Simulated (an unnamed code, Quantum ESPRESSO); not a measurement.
# Simulated XPS, UPS and emission spectra of InPd

Aim: the valence spectrum of InPd from He I to hard X-rays, and which orbitals make each feature.

Program: the unnamed code and Quantum ESPRESSO 7.5. Level of theory: DFT, PBEsol, plane-wave PAW, default files, scalar-relativistic, in the first sound run; inputs show where later runs differ. Results are calculated unless marked as measured.

Report form: the programs' logs are mostly left out.

## (1) The starting structure

Symmetry: Pm-3m, No. 221, cubic system. The conventional cell has a = 3.272 Å, b = 3.272 Å, c = 3.272 Å, α = 90.00°, β = 90.00°, γ = 90.00°. In has 8 Pd at 2.83 Å nearest. Nearest to Pd lie 8 In at 2.83 Å. Farther neighbours are not listed.

## (2) The base run

The base run gives the projected DOS, from which the spectra are built. The DOS is taken on a denser mesh than the density.

input.yaml

```yaml
crystal:
  lattice:
    - [3.27188478, 0.0, 0.0]
    - [0.0, 3.27188478, 0.0]
    - [0.0, 0.0, 3.27188478]
  atoms:
    - { symbol: In, position: [0.0, 0.0, 0.0] }
    - { symbol: Pd, position: [0.5, 0.5, 0.5] }
kpoints:
  mp_grid: { grid: [12, 12, 12] }
  band_path:
    path:
      - [[0.0, 0.0, 0.0], [0.0, 0.5, 0.0], [0.5, 0.5, 0.0], [0.0, 0.0, 0.0], [0.5, 0.5, 0.5], [0.0, 0.5, 0.0]]
      - [[0.5, 0.5, 0.5], [0.5, 0.5, 0.0]]
    npoints: 15
scf:
  occupations: { method: fermi_dirac, width: 0.05 }
  n_extra_bands: 8
hamiltonian:
  xc: pbesol
  pseudopotentials: { kind: paw }
output:
  forces: true
  stress: true
  dos:
    projected: true
    de: 0.05
    e_range: [-28, 12]
    nscf_kmesh: { grid: [20, 20, 20] }
  fatbands: true
```

The run is started by

```sh
> dft run input.yaml --threads 4 --pin off --max-ram 8192MiB --backend cpu --events-out ev --progress --plain --runs-dir out
```

Run time: 3.5 s. Hardware: 4 threads of AMD EPYC 9B14 (Zen 4), shared host; peak memory 0.45 GiB; 9 s of CPU time.

This step gave:

* free energy: -12433.1134 eV
* energy at zero smearing: -12433.1103 eV
* smearing term TS: 0.006093 eV
* Fermi energy: 16.58 eV
* symmetry operations: 48
* pressure: -2.887 GPa
* zero of energy: Fermi level
* share of occupied states in no projected shell: 0.0041 of the occupied states in the window
* DOS at the Fermi level: 0.7467 states/eV/cell

Electronic bands along the path, in eV, zero at the Fermi level; # counts the bands kept:

```csv
point,#3,#4,#5,#6,#7,#8,#9,#10
Γ,-3.84,-2.29,-2.29,-2.29,4.15,4.15,4.15,9.32
0.53 of the way,-3.83,-2.90,-2.90,-2.33,0.17,6.16,6.16,9.95
X,-3.83,-3.29,-3.29,-2.37,-1.14,9.50,9.50,9.85
0.53 of the way,-3.36,-2.97,-2.90,-2.56,-1.17,3.88,5.12,9.46
M,-2.70,-2.70,-2.38,-2.38,-1.71,1.42,2.41,9.39
0.53 of the way,-3.55,-3.19,-2.84,-2.49,1.38,2.23,6.88,9.48
Γ,-3.84,-2.29,-2.29,-2.29,4.15,4.15,4.15,9.32
0.47 of the way,-3.64,-2.94,-2.92,-2.92,2.69,2.77,2.77,10.10
R,-4.90,-1.67,-1.67,-0.15,3.73,3.73,3.73,4.37
0.53 of the way,-3.94,-3.06,-2.60,-1.56,-0.84,4.11,5.60,6.25
X,-3.83,-3.29,-3.29,-2.37,-1.14,9.50,9.50,9.85
jump to R,-4.90,-1.67,-1.67,-0.15,3.73,3.73,3.73,4.37
0.47 of the way,-4.38,-2.60,-1.69,0.50,0.50,0.80,2.70,5.88
M,-2.70,-2.70,-2.38,-2.38,-1.71,1.42,2.41,9.39
```

Of the projections kept (In s, In p, Pd d, not projected), the largest for each band there; the rest of the weight can lie on other orbitals:

```csv
point,#3,#4,#5,#6,#7,#8,#9,#10
Γ,Pd d 0.99,Pd d 0.99,Pd d 0.99,Pd d 0.99,In p 0.95,In p 0.95,In p 0.95,not projected 0.99
X,Pd d 1.00,Pd d 0.95,Pd d 0.95,Pd d 1.00,Pd d 0.76,In p 0.92,In p 0.92,not projected 1.00
M,Pd d 0.99,Pd d 0.99,In p 0.97,In p 0.97,Pd d 1.00,In s 0.65,not projected 0.97,In p 0.95
Γ,Pd d 0.99,Pd d 0.99,Pd d 0.99,Pd d 0.99,In p 0.95,In p 0.95,In p 0.95,not projected 0.99
R,Pd d 0.81,Pd d 1.00,Pd d 1.00,In s 1.00,not projected 1.00,not projected 1.00,not projected 1.00,In p 0.81
X,Pd d 1.00,Pd d 0.95,Pd d 0.95,Pd d 1.00,Pd d 0.76,In p 0.92,In p 0.92,not projected 1.00
```

The DOS has structure finer than the step of the table below, so its rows give means over 1 eV, whole bins alone (the curve runs from -16.4 to 11.9 eV). Peaks (eV: height): total -14.6: 30.4, -3.8: 5.65, -2.6: 6.83; Pd 4d -3.8: 5.20, -3.2: 6.02, -2.9: 4.64, -2.6: 6.46; In 5p -4.2: 0.780, -3.2: 0.446, -1.1: 0.533, 5.1: 0.492; In 5s -6.6: 0.475, 0.1: 0.220, 2.1: 0.331; Pd 5p* 11.1: 1.70.

* holds the states left over by the projection beside any projected weight of its own. The DOS by E, zero at the Fermi level; means over each step; values in states/eV/cell:

```csv
E (eV),total,Pd 4d,In 5p,In 5s,Pd 5p*,In 4d,Pd 5s
-15,7.85,0.0395,0.0164,0.00634,9.0e-4,7.78,7.5e-4
-14,2.15,0.00488,0.00504,0.00167,1.5e-4,2.14,1.8e-5
-13,0,0,0,0,0,0,0
-12,0,0,0,0,0,0,0
-11,0,0,0,0,0,0,0
-10,0.0643,1.3e-4,0.0154,0.0461,6.2e-4,0,0.00201
-9,0.221,0.00333,0.0884,0.119,0.00239,4.8e-4,0.00738
-8,0.348,0.0201,0.149,0.164,0.00469,0.00171,0.00942
-7,0.657,0.120,0.201,0.313,0.00862,0.00551,0.00789
-6,0.690,0.315,0.137,0.224,0.00465,0.00585,0.00280
-5,0.623,0.333,0.233,0.0388,0.00656,0.00327,0.00893
-4,2.98,2.39,0.504,0.0364,0.0199,0.0189,0.00885
-3,4.29,3.93,0.293,0.0214,0.0223,0.0195,0.00207
-2,1.81,1.59,0.175,0.0210,0.0155,0.00945,0.00126
-1,0.923,0.525,0.327,0.0403,0.0227,0.00267,0.00511
0,0.722,0.245,0.329,0.112,0.0308,0.00239,0.00301
1,0.488,0.0981,0.251,0.101,0.0355,0.00139,0.00157
2,0.801,0.120,0.303,0.287,0.0868,0.00142,0.00172
3,0.769,0.0638,0.305,0.189,0.208,0.00126,0.00165
4,0.822,0.0460,0.391,0.102,0.281,0.00118,7.2e-4
5,0.866,0.0462,0.475,0.0587,0.285,0.00101,3.7e-4
6,0.902,0.0349,0.450,0.0347,0.381,8.7e-4,3.4e-4
7,0.854,0.0225,0.376,0.0220,0.432,6.0e-4,3.1e-4
8,0.805,0.0141,0.301,0.0147,0.474,3.4e-4,2.7e-4
9,0.811,0.00869,0.241,0.00889,0.552,2.0e-4,2.6e-4
10,0.937,0.00303,0.0362,0.00538,0.892,2.1e-4,2.2e-4
11,1.44,0.00321,0.0557,0.00595,1.37,1.8e-4,1.6e-4
```

Simulated valence spectra by photon energy, shown to 13 eV, since a deeper line would dwarf them at some energies; the 100 % can be that line's tail at the edge; this run's widths, added to any smearing of the DOS itself: Gaussian 0.1 eV, Lorentzian 0.2 eV plus 0.03 an eV of depth. Table of intensity by binding energy, zero at the Fermi level; values in % of the maximum within 13 eV:

```csv
binding energy (eV),21.2 eV,150 eV,250 eV,1486.7 eV,5950 eV
-1.0,0.811,0.932,0.938,1.01,1.20
-0.5,1.29,1.44,1.41,1.52,1.90
0.0,4.98,5.58,5.04,5.55,8.83
0.5,11.4,12.1,11.2,12.1,17.4
1.0,18.8,19.3,18.5,19.3,23.7
1.5,12.7,13.0,12.7,13.1,15.0
2.0,31.1,31.4,31.1,31.4,32.9
2.5,96.6,96.6,96.5,96.6,96.6
3.0,89.9,89.8,89.6,89.7,90.6
3.5,63.7,63.8,63.5,63.9,65.3
4.0,50.7,51.2,50.6,51.4,55.7
4.5,27.2,27.9,27.0,28.0,33.3
5.0,10.2,11.0,10.4,11.1,14.9
5.5,7.13,8.28,7.64,8.30,12.6
6.0,8.29,10.7,9.37,10.4,18.5
6.5,7.70,11.7,9.41,11.0,24.9
7.0,3.99,7.27,5.41,6.84,18.2
7.5,2.35,4.92,3.56,4.74,13.4
8.0,1.55,3.79,2.73,3.78,10.9
8.5,1.07,3.13,2.31,3.27,9.29
9.0,0.760,2.70,2.11,3.00,8.00
9.5,0.527,2.37,2.05,2.87,6.74
10.0,0.352,1.97,2.05,2.79,4.98
10.5,0.261,1.81,2.24,2.99,3.90
11.0,0.216,2.10,2.74,3.66,4.34
11.5,-,2.66,3.56,4.78,5.46
12.0,-,3.63,4.94,6.65,7.46
12.5,-,5.39,7.42,10.0,11.1
```

Maxima picked by a test of local sharpness, so broad peaks and shoulders can be missing; peaks within 0.45 eV of a curve's cut are left out. Valence peaks, by row:

```csv
photon energy (eV),binding energy (eV),height (% of the maximum within 13 eV),main shell,its share (%)
21.2,6.25,9.234,Pd 4d,94.08
21.2,3.7,71.81,Pd 4d,98.42
21.2,3.05,90.36,Pd 4d,98.86
21.2,2.55,100,Pd 4d,99.16
21.2,1.05,19.28,Pd 4d,94.01
150,14.6,201.9,In 4d,99.42
150,6.3,12.77,Pd 4d,66.2
150,3.7,72,Pd 4d,97.08
150,3.05,90.25,Pd 4d,97.9
150,2.55,100,Pd 4d,98.08
150,1.05,19.7,Pd 4d,91
250,14.6,281,In 4d,99.62
250,6.25,10.75,Pd 4d,80.21
250,3.7,71.71,Pd 4d,97.81
250,3.05,90.03,Pd 4d,98.46
250,2.55,100,Pd 4d,98.41
250,1.05,18.96,Pd 4d,94.86
1487,14.6,380.8,In 4d,99.7
1487,6.3,12.17,Pd 4d,69.04
1487,3.7,72.11,Pd 4d,96.3
1487,3.05,90.14,Pd 4d,97.37
1487,2.55,100,Pd 4d,97.43
1487,1.05,19.7,Pd 4d,90.42
5950,14.6,419.1,In 4d,99.62
5950,6.4,25.18,In 5s,56.07
5950,3.7,74.03,Pd 4d,90.24
5950,3.05,91.04,Pd 4d,92.76
5950,2.55,100,Pd 4d,93.74
5950,1,24.08,Pd 4d,70.38
```

Shapes are the site's partial DOS without matrix elements, which overweights lines from ligand s bands. Table of intensity, Pd L-beta2 by emission energy less the core level's binding energy, zero at the Fermi level; read off at these points:

emission energy less the core level's binding energy (eV), intensity, Pd L-beta2 (% of the unpolarised maximum) and a bar:
```
   -16.00        1.5 
   -15.50        1.8 
   -15.00        2.0 
   -14.50        2.1 
   -14.00        2.2 
   -13.50        2.3 
   -13.00        2.4 
   -12.50        2.6 
   -12.00        2.8 
   -11.50        3.1 
   -11.00        3.5 #
   -10.50        4.1 #
   -10.00        4.8 #
    -9.50        5.6 #
    -9.00        6.8 ##
    -8.50        8.4 ##
    -8.00       10.6 ###
    -7.50       13.6 ####
    -7.00       17.4 #####
    -6.50       22.3 ######
    -6.00       28.3 ########
    -5.50       36.6 ###########
    -5.00       48.5 ##############
    -4.50       64.2 ###################
    -4.00       81.3 ########################
    -3.50       94.9 ############################
    -3.08       99.9 ##############################
    -3.00       99.9 ##############################
    -2.50       93.1 ############################
    -2.00       77.2 #######################
    -1.50       59.4 ##################
    -1.00       44.9 #############
    -0.50       33.8 ##########
     0.00       25.0 #######
     0.50       18.4 #####
     1.00       13.8 ####
```

Recipe: projected DOS times atomic cross section and asymmetry factor (unpolarised light, 54.7° from the beam), occupied states only, Fermi edge at 77 K, a Lorentzian width of 0.2 eV growing by 0.03 eV per eV of binding energy, and a resolution of 0.1 eV. Curves are cut 10 eV under the photon energy, above any shell that the free atom's threshold puts out of reach, or at the lower edge of the window: 11.2 eV at 21.2 eV, 16.4 eV at 150 eV, 16.4 eV at 250 eV, 16.4 eV at 1486.7 eV and 16.4 eV at 5950 eV. A star in tables and legends marks shells that hold the states left over by the projection (0.4 % of the filled ones), a stand-in for orbitals that the files don't project on. Matrix elements of the solid and inelastic losses aren't modelled, nor non-dipole terms, which matter above 3 keV.

Share of each shell in the spectrum's area (%), by photon energy:

```csv
shell,21.2 eV,150 eV,250 eV,1486.7 eV,5950 eV
In 5s,0.0,2.4,0.8,1.1,5.9
In 5p,3.2,1.6,0.6,1.2,3.9
In 4d,0.0,49.0,58.3,64.9,62.4
Pd 4d,96.8,47.0,40.3,32.7,27.5
```

Cross sections used, in Mb an electron:

```csv
shell,21.2 eV,150 eV,250 eV,1486.7 eV,5950 eV
In 5s,0.0079,0.016,0.0085,5.0e-4,3.6e-5
In 5p,0.37,0.0050,0.0032,2.4e-4,1.1e-5
In 4d,-,0.037,0.070,0.0031,4.1e-5
Pd 4d,2.7,0.037,0.051,0.0016,1.9e-5
```

At the Fermi level the DOS is 0.75 states/eV a cell, and on the broadened curves In 5p holds 44 % of the total there.

## (3) With spin–orbit coupling

This step: DFT, PBEsol, plane-wave PAW, default files, with spin-orbit coupling (unnamed code).

Spin–orbit coupling splits and shifts levels of heavy atoms, so the bands are solved again with spinors.

Edit input.yaml of step 2 so:

```diff
@@ -17,6 +17,6 @@
   occupations: { method: fermi_dirac, width: 0.05 }
-  n_extra_bands: 8
+  n_extra_bands: 16
 hamiltonian:
   xc: pbesol
-  pseudopotentials: { kind: paw }
+  pseudopotentials: { kind: paw_fr }
 output:
@@ -29,2 +29,6 @@
     nscf_kmesh: { grid: [20, 20, 20] }
+    method: { smearing: { sigma: 0.08, scheme: gaussian } }
   fatbands: true
+magnetization:
+  noncollinear: true
+  spin_orbit: true
```

Run time: 25 s. Hardware: 4 threads; peak memory 0.79 GiB.

This step gave:

* free energy: -12437.0127 eV
* energy at zero smearing: -12437.0096 eV
* smearing term TS: 0.006142 eV
* pressure: -2.991 GPa
* DOS at the Fermi level: 0.6858 states/eV/cell

Electronic bands along the path, in eV, zero at the Fermi level; # counts the bands kept:

```csv
point,#7,#8,#11,#12,#13,#14,#15,#16
Γ,-2.38,-2.38,-2.10,-2.10,3.64,3.64,4.38,4.38
0.53 of the way,-3.00,-3.00,-2.30,-2.30,0.17,0.17,5.89,5.89
X,-3.42,-3.42,-2.35,-2.35,-1.13,-1.13,9.15,9.15
0.53 of the way,-3.06,-3.06,-2.51,-2.51,-1.16,-1.16,3.87,3.87
M,-2.65,-2.65,-2.35,-2.35,-1.71,-1.71,1.43,1.43
0.53 of the way,-3.23,-3.23,-2.46,-2.46,1.36,1.36,2.23,2.23
Γ,-2.38,-2.38,-2.10,-2.10,3.64,3.64,4.38,4.38
0.47 of the way,-3.19,-3.19,-2.78,-2.78,2.59,2.59,2.76,2.76
R,-1.68,-1.68,-0.15,-0.15,3.49,3.49,3.85,3.85
0.53 of the way,-3.11,-3.11,-1.56,-1.56,-0.83,-0.83,4.08,4.08
X,-3.42,-3.42,-2.35,-2.35,-1.13,-1.13,9.15,9.15
jump to R,-1.68,-1.68,-0.15,-0.15,3.49,3.49,3.85,3.85
0.47 of the way,-2.61,-2.61,0.47,0.47,0.50,0.50,0.82,0.82
M,-2.65,-2.65,-2.35,-2.35,-1.71,-1.71,1.43,1.43
```

Of the projections kept (In s, In p, Pd d, not projected), the largest for each band there; the rest of the weight can lie on other orbitals:

```csv
point,#7,#8,#11,#12,#13,#14,#15,#16
Γ,Pd d 0.99,Pd d 0.99,Pd d 0.99,Pd d 0.99,In p 0.95,In p 0.95,In p 0.95,In p 0.95
X,Pd d 0.95,Pd d 0.95,Pd d 1.00,Pd d 1.00,Pd d 0.76,Pd d 0.76,In p 0.92,In p 0.92
M,Pd d 0.98,Pd d 0.98,In p 0.97,In p 0.97,Pd d 1.00,Pd d 1.00,In s 0.64,In s 0.64
Γ,Pd d 0.99,Pd d 0.99,Pd d 0.99,Pd d 0.99,In p 0.95,In p 0.95,In p 0.95,In p 0.95
R,Pd d 1.00,Pd d 1.00,In s 1.00,In s 1.00,not projected 1.00,not projected 1.00,not projected 1.00,not projected 1.00
X,Pd d 0.95,Pd d 0.95,Pd d 1.00,Pd d 1.00,Pd d 0.76,Pd d 0.76,In p 0.92,In p 0.92
```

The DOS has structure finer than the step of the table below, so its rows give means over 1 eV, whole bins alone (the curve runs from -16.9 to 11.9 eV). Peaks (eV: height): total -15.2: 18.2, -14.3: 21.4, -2.5: 6.19; Pd 4d -3.8: 4.33, -3.2: 4.66, -2.5: 5.82, -1.1: 1.06; In 5p -4.2: 0.730, 4.8: 0.626, 5.1: 0.611, 5.9: 0.582; In 5s -6.6: 0.513, 1.8: 0.363, 2.3: 0.339, 3.0: 0.253; Pd 5p* 8.4: 0.743, 10.0: 1.12, 10.5: 1.45, 11.3: 1.66.

* holds the states left over by the projection beside any projected weight of its own. DOS against E, zero at the Fermi level; means over each step; values in states/eV/cell:

```csv
E (eV),total,Pd 4d,In 5p,In 5s,Pd 5p*,In 4d,Pd 5s
-16,0,0,0,0,0,0,0
-15,4.07,0.0174,0.00792,0.00274,4.6e-4,4.04,3.6e-4
-14,5.93,0.0275,0.0137,0.00540,6.0e-4,5.88,4.2e-4
-13,0,0,0,0,0,0,0
-12,0,0,0,0,0,0,0
-11,0,0,0,0,0,0,0
-10,0.0673,1.3e-4,0.0162,0.0482,6.5e-4,2.5e-5,0.00211
-9,0.225,0.00333,0.0906,0.120,0.00244,5.0e-4,0.00754
-8,0.346,0.0197,0.148,0.162,0.00469,0.00174,0.00940
-7,0.641,0.118,0.199,0.303,0.00846,0.00543,0.00776
-6,0.709,0.322,0.142,0.230,0.00487,0.00616,0.00306
-5,0.664,0.363,0.243,0.0380,0.00687,0.00346,0.00893
-4,3.02,2.45,0.483,0.0356,0.0193,0.0193,0.00828
-3,4.08,3.71,0.303,0.0240,0.0222,0.0187,0.00219
-2,1.93,1.71,0.178,0.0208,0.0160,0.0101,0.00138
-1,0.935,0.537,0.329,0.0385,0.0227,0.00272,0.00519
0,0.714,0.241,0.326,0.111,0.0313,0.00244,0.00288
1,0.491,0.0984,0.248,0.106,0.0350,0.00137,0.00154
2,0.825,0.123,0.308,0.296,0.0934,0.00148,0.00189
3,0.782,0.0642,0.316,0.179,0.219,0.00130,0.00145
4,0.787,0.0437,0.380,0.0984,0.263,0.00114,6.9e-4
5,0.868,0.0463,0.481,0.0586,0.281,0.00102,3.7e-4
6,0.909,0.0341,0.446,0.0355,0.392,8.6e-4,3.5e-4
7,0.826,0.0215,0.367,0.0215,0.415,5.7e-4,2.9e-4
8,0.828,0.0140,0.299,0.0152,0.499,3.4e-4,3.1e-4
9,0.811,0.00844,0.239,0.00888,0.554,2.0e-4,2.7e-4
10,0.954,0.00315,0.0424,0.00528,0.903,2.1e-4,2.2e-4
11,1.46,0.00331,0.0605,0.00575,1.39,1.8e-4,1.6e-4
```

Simulated valence spectra by photon energy, shown to 13 eV, since a deeper line would dwarf them at some energies; the 100 % can be that line's tail at the edge; this run's widths, added to any smearing of the DOS itself: Gaussian 0.3 eV, Lorentzian 0.2 eV plus 0.03 an eV of depth. Table of intensity by binding energy, zero at the Fermi level; values in % of the maximum within 13 eV:

```csv
binding energy (eV),21.2 eV,60 eV,1486.7 eV,2150 eV,5950 eV
-1.0,0.906,1.18,1.13,1.16,1.33
-0.5,1.47,1.74,1.73,1.79,2.19
0.0,5.69,5.56,6.31,6.75,9.88
0.5,12.6,12.0,13.3,14.0,18.9
1.0,19.7,19.1,20.2,20.8,24.8
1.5,15.9,15.8,16.3,16.5,18.4
2.0,38.3,38.3,38.5,38.7,40.0
2.5,97.2,97.2,97.2,97.2,97.2
3.0,87.4,87.1,87.4,87.5,88.3
3.5,75.2,74.9,75.3,75.5,76.8
4.0,62.1,62.0,62.8,63.3,66.8
4.5,32.2,31.9,33.1,33.9,38.8
5.0,12.7,13.0,13.7,14.3,18.0
5.5,8.26,8.88,9.60,10.2,14.5
6.0,9.41,10.4,11.8,12.8,21.0
6.5,8.52,9.87,12.2,13.8,27.2
7.0,4.47,5.75,7.60,8.91,19.9
7.5,2.63,3.97,5.29,6.33,14.8
8.0,1.73,3.28,4.22,5.08,12.1
8.5,1.20,3.06,3.66,4.39,10.3
9.0,0.852,3.13,3.37,3.99,8.90
9.5,0.593,3.42,3.24,3.73,7.53
10.0,0.399,3.95,3.18,3.49,5.68
10.5,0.294,4.80,3.43,3.61,4.49
11.0,0.241,6.14,4.22,4.40,4.98
11.5,-,8.26,5.59,5.80,6.36
12.0,-,11.9,7.96,8.23,8.88
12.5,-,18.7,12.5,12.9,13.8
```

Spectra as before, but with a recipe of its own (widths, and in some runs the light), which changes peak heights and what is resolved: Gaussian 0.3 eV, Lorentzian 0.2 eV plus 0.03 times the binding energy, unpolarised light, analyser at 54.7°, Fermi edge at 20 K; some photon energies differ too.

Side by side:

```csv
quantity,this run,base run,difference
DOS at the Fermi level (states/eV/cell),0.6858,0.7467,-0.0609
```

(Part 1 of 2 ends here.)

[Logs are printed without paths, hosts, clocks, repeated set-up lines and the standing remarks that a program may print on its own settings, such as how far it seeks lower states.]

[Hosts, paths, dates, database ids (printed as entryN), source tags and the programs' standing remarks are cut or masked in the printed files.]

[Maps of the electrostatic potential energy from the unnamed code leave out the sawtooth potential of an applied field or a dipole correction, so their vacuum need not be flat; work functions include it.]

[Peak lists hold at most the 14 tallest peaks of each spectrum; further lines can be left out.]
